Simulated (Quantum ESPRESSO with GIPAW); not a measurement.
# BaAlBO3F2: NMR parameters from first principles

Wanted: NMR shieldings for each site of BaAlBO3F2.

Calculated with Quantum ESPRESSO with GIPAW 8.0dev (patched build); DFT, PBEsol, plane-wave PAW (pslibrary 1.0.0 recipes), scalar-relativistic, GIPAW; a patched development version of the program.

**1. Set-up**

Symmetry: P-62c, No. 190, hexagonal system. The conventional cell has a = 4.881 Å, b = 4.881 Å, c = 9.385 Å, α = 90.00°, β = 90.00°, γ = 120.00°. Ba has 6 F at 2.86 Å and 6 O at 2.91 Å nearest. Al has 3 O at 1.80 Å and 2 F at 1.85 Å nearest. F has 1 Al at 1.85 Å and 1 B at 2.85 Å and 3 Ba at 2.86 Å nearest. O has 1 B at 1.38 Å and 1 Al at 1.80 Å and 2 Ba at 2.91 Å nearest. Nearest to B lie 3 O at 1.38 Å. Farther neighbours and most contacts between anions are not listed.

The cell is a computed entry of the Materials Project; it need not be the form that is stable at ambient conditions.

This structure had its atoms relaxed beforehand (DFT, PBEsol, plane-wave PAW (pslibrary 1.0.0 recipes), Quantum ESPRESSO with GIPAW), starting from the database entry, since shieldings follow bond lengths closely.

**2. Ground state**

The shielding is a linear response of the occupied states, which this run provides. It is converged far beyond what an energy needs, since the response uses the wavefunctions themselves. No empty states are asked for: the response is solved without them. The mesh has a spacing of 0.38 Å⁻¹ at most. The PAW files were made with ld1.x from the pslibrary 1.0.0 recipes, with GIPAW reconstruction switched on (the recipe of F slightly mended, as the packaged one fails to give a sound file).

The input, scf.in:

```
&control
  calculation = 'scf'
  prefix = 'x'
  outdir = './tmp/'
  pseudo_dir = './'
/
&system
  ibrav = 0
  nat = 16
  ntyp = 5
  ecutwfc = 55
  ecutrho = 330
  nbnd = 48
/
&electrons
  conv_thr = 1.0d-10
  mixing_beta = 0.7
  electron_maxstep = 100
/
ATOMIC_SPECIES
  Ba 137.327 Ba.pbesol-spn-kjpaw_psl.1.0.0-gipaw.UPF
  Al 26.982 Al.pbesol-n-kjpaw_psl.1.0.0-gipaw.UPF
  F 18.998 F.pbesol-n-kjpaw_psl.1.0.0-gipaw.UPF
  O 15.999 O.pbesol-n-kjpaw_psl.1.0.0-gipaw.UPF
  B 10.810 B.pbesol-n-kjpaw_psl.1.0.0-gipaw.UPF
CELL_PARAMETERS angstrom
  4.88060819 0.00000000 0.00000000
  -2.44030410 4.22673068 0.00000000
  0.00000000 0.00000000 9.38515641
ATOMIC_POSITIONS crystal
  Ba 0.00000000 0.00000000 0.00000000
  Ba -0.00000000 0.00000000 0.50000000
  Al 0.33333333 0.66666667 0.25000000
  Al 0.66666667 0.33333333 0.75000000
  F 0.66666667 0.33333333 0.94680556
  F 0.33333333 0.66666667 0.05319444
  F 0.33333333 0.66666667 0.44680556
  F 0.66666667 0.33333333 0.55319444
  O 0.94368518 0.32228986 0.25000000
  O 0.05631482 0.37860468 0.75000000
  O 0.62139532 0.67771014 0.75000000
  O 0.67771014 0.62139532 0.25000000
  O 0.32228986 0.94368518 0.75000000
  O 0.37860468 0.05631482 0.25000000
  B 0.66666667 0.33333333 0.25000000
  B 0.33333333 0.66666667 0.75000000
K_POINTS automatic
  4 4 2 0 0 0
```

Launch:

```console
> mpirun -np 4 pw.x -nk 4 -in scf.in > scf.out
```

The log of the run:

```text
[...]
as large as its charge; the limit is 4.5
     Functions over the limit replaced by smooth ones with the moment of the charge, as mend_augmentation asks: 4
     This moves results (see INPUT_PW). Waves and levels in the save fit builds from 8.0dev_s219 on
     using ibrav=0 with symmetry is DISCOURAGED, use correct ibrav instead

     bravais-lattice index     =            0
     lattice parameter (alat)  =       9.2230  a.u.
     unit-cell volume          =    1306.5217 (a.u.)^3
     number of atoms/cell      =           16
     number of atomic types    =            5
     number of electrons       =        96.00
     number of Kohn-Sham states=           48
     kinetic-energy cutoff     =      55.0000  Ry
     charge density cutoff     =     330.0000  Ry
     scf convergence threshold =      1.0E-10
     mixing beta               =       0.7000
     number of iterations used =            8  plain     mixing
     Exchange-correlation= SLA-PW-PSX-PSC
                           (   1   4  10   8   0   0   0)
[...]
Ba               10.00   137.32700     Ba( 1.00)
     Al                3.00    26.98200     Al( 1.00)
     F                 7.00    18.99800     F ( 1.00)
     O                 6.00    15.99900     O ( 1.00)
     B                 3.00    10.81000     B ( 1.00)

     12 Sym. Ops. (no inversion) found ( 6 have fractional translation)
[...]
number of k points=     8
[...]
Dense  grid:   132235 G-vectors     FFT dimensions: (  54,  54, 108)

     Smooth grid:    71987 G-vectors     FFT dimensions: (  45,  45,  90)

     Check: negative core charge=   -0.000003

     Initial potential from superposition of free atoms

     starting charge      95.9637, renormalised to      96.0000
     Starting wfcs are   66 randomized atomic wfcs

     Self-consistent Calculation

     iteration #  1     ecut=    55.00 Ry     beta= 0.70
     Davidson diagonalization with overlap
     ethr =  1.00E-02,  avg # of iterations =  2.0

     total energy              =   -1441.34996149 Ry
     estimated scf accuracy    <       3.04789681 Ry

     iteration #  2     ecut=    55.00 Ry     beta= 0.70
     Davidson diagonalization with overlap
     ethr =  3.17E-03,  avg # of iterations =  5.8

     total energy              =   -1442.73902453 Ry
     estimated scf accuracy    <       3.02439230 Ry

     iteration #  3     ecut=    55.00 Ry     beta= 0.70
     Davidson diagonalization with overlap
     ethr =  3.15E-03,  avg # of iterations =  2.0

     total energy              =   -1442.82901413 Ry
     estimated scf accuracy    <       0.55171044 Ry

[...]
negative rho (up, down):  5.219E-05 0.000E+00

[...]
negative rho (up, down):  1.412E-05 0.000E+00

[...]
negative rho (up, down):  8.051E-06 0.000E+00

[...]
total energy              =   -1443.20258997 Ry
[...]
iteration # 26     ecut=    55.00 Ry     beta= 0.70
     Davidson diagonalization with overlap
     ethr =  5.85E-13,  avg # of iterations =  3.1

     negative rho (up, down):  1.638E-05 0.000E+00

     total energy              =   -1443.20258997 Ry
     estimated scf accuracy    <          3.0E-10 Ry

     iteration # 27     ecut=    55.00 Ry     beta= 0.70
     Davidson diagonalization with overlap
     ethr =  3.17E-13,  avg # of iterations =  5.8

     negative rho (up, down):  1.637E-05 0.000E+00

     End of self-consistent calculation
     [one-electron energies left out]

!    total energy              =   -1443.20258997 Ry
     total all-electron energy =    -35297.249601 Ry
     estimated scf accuracy    <          4.7E-11 Ry

     The total energy is the sum of the following terms:
     one-electron contribution =    -143.90953850 Ry
     hartree contribution      =     136.42293463 Ry
     xc contribution           =    -134.53262132 Ry
     ewald contribution        =    -388.70711652 Ry
     one-center paw contrib.   =    -912.47624827 Ry

     convergence has been achieved in  27 iterations
[...]
JOB DONE.
```

Wall time 2.4 min (4 MPI ranks of Arm Neoverse V1, shared host); peak memory 1.2 GiB; 9.4 min of CPU time.

It converged in 27 cycles to an estimated accuracy of 5e-11 Ry, on 8 irreducible k-points.

(Part 1 of 2 ends here.)

[Banner, clock, file and message-heading lines were taken out of the pw.x and gipaw.x logs.]

[Logs are printed without paths, hosts, clocks, repeated set-up lines and the standing remarks that a program may print on its own settings, such as how far it seeks lower states.]

[Hosts, paths, dates, database ids (printed as entryN), source tags and the programs' standing remarks are cut or masked in the printed files.]

[Where no reference line passes its bar on scatter, no shift is given, so a measured shift of this compound may stand uncompared.]
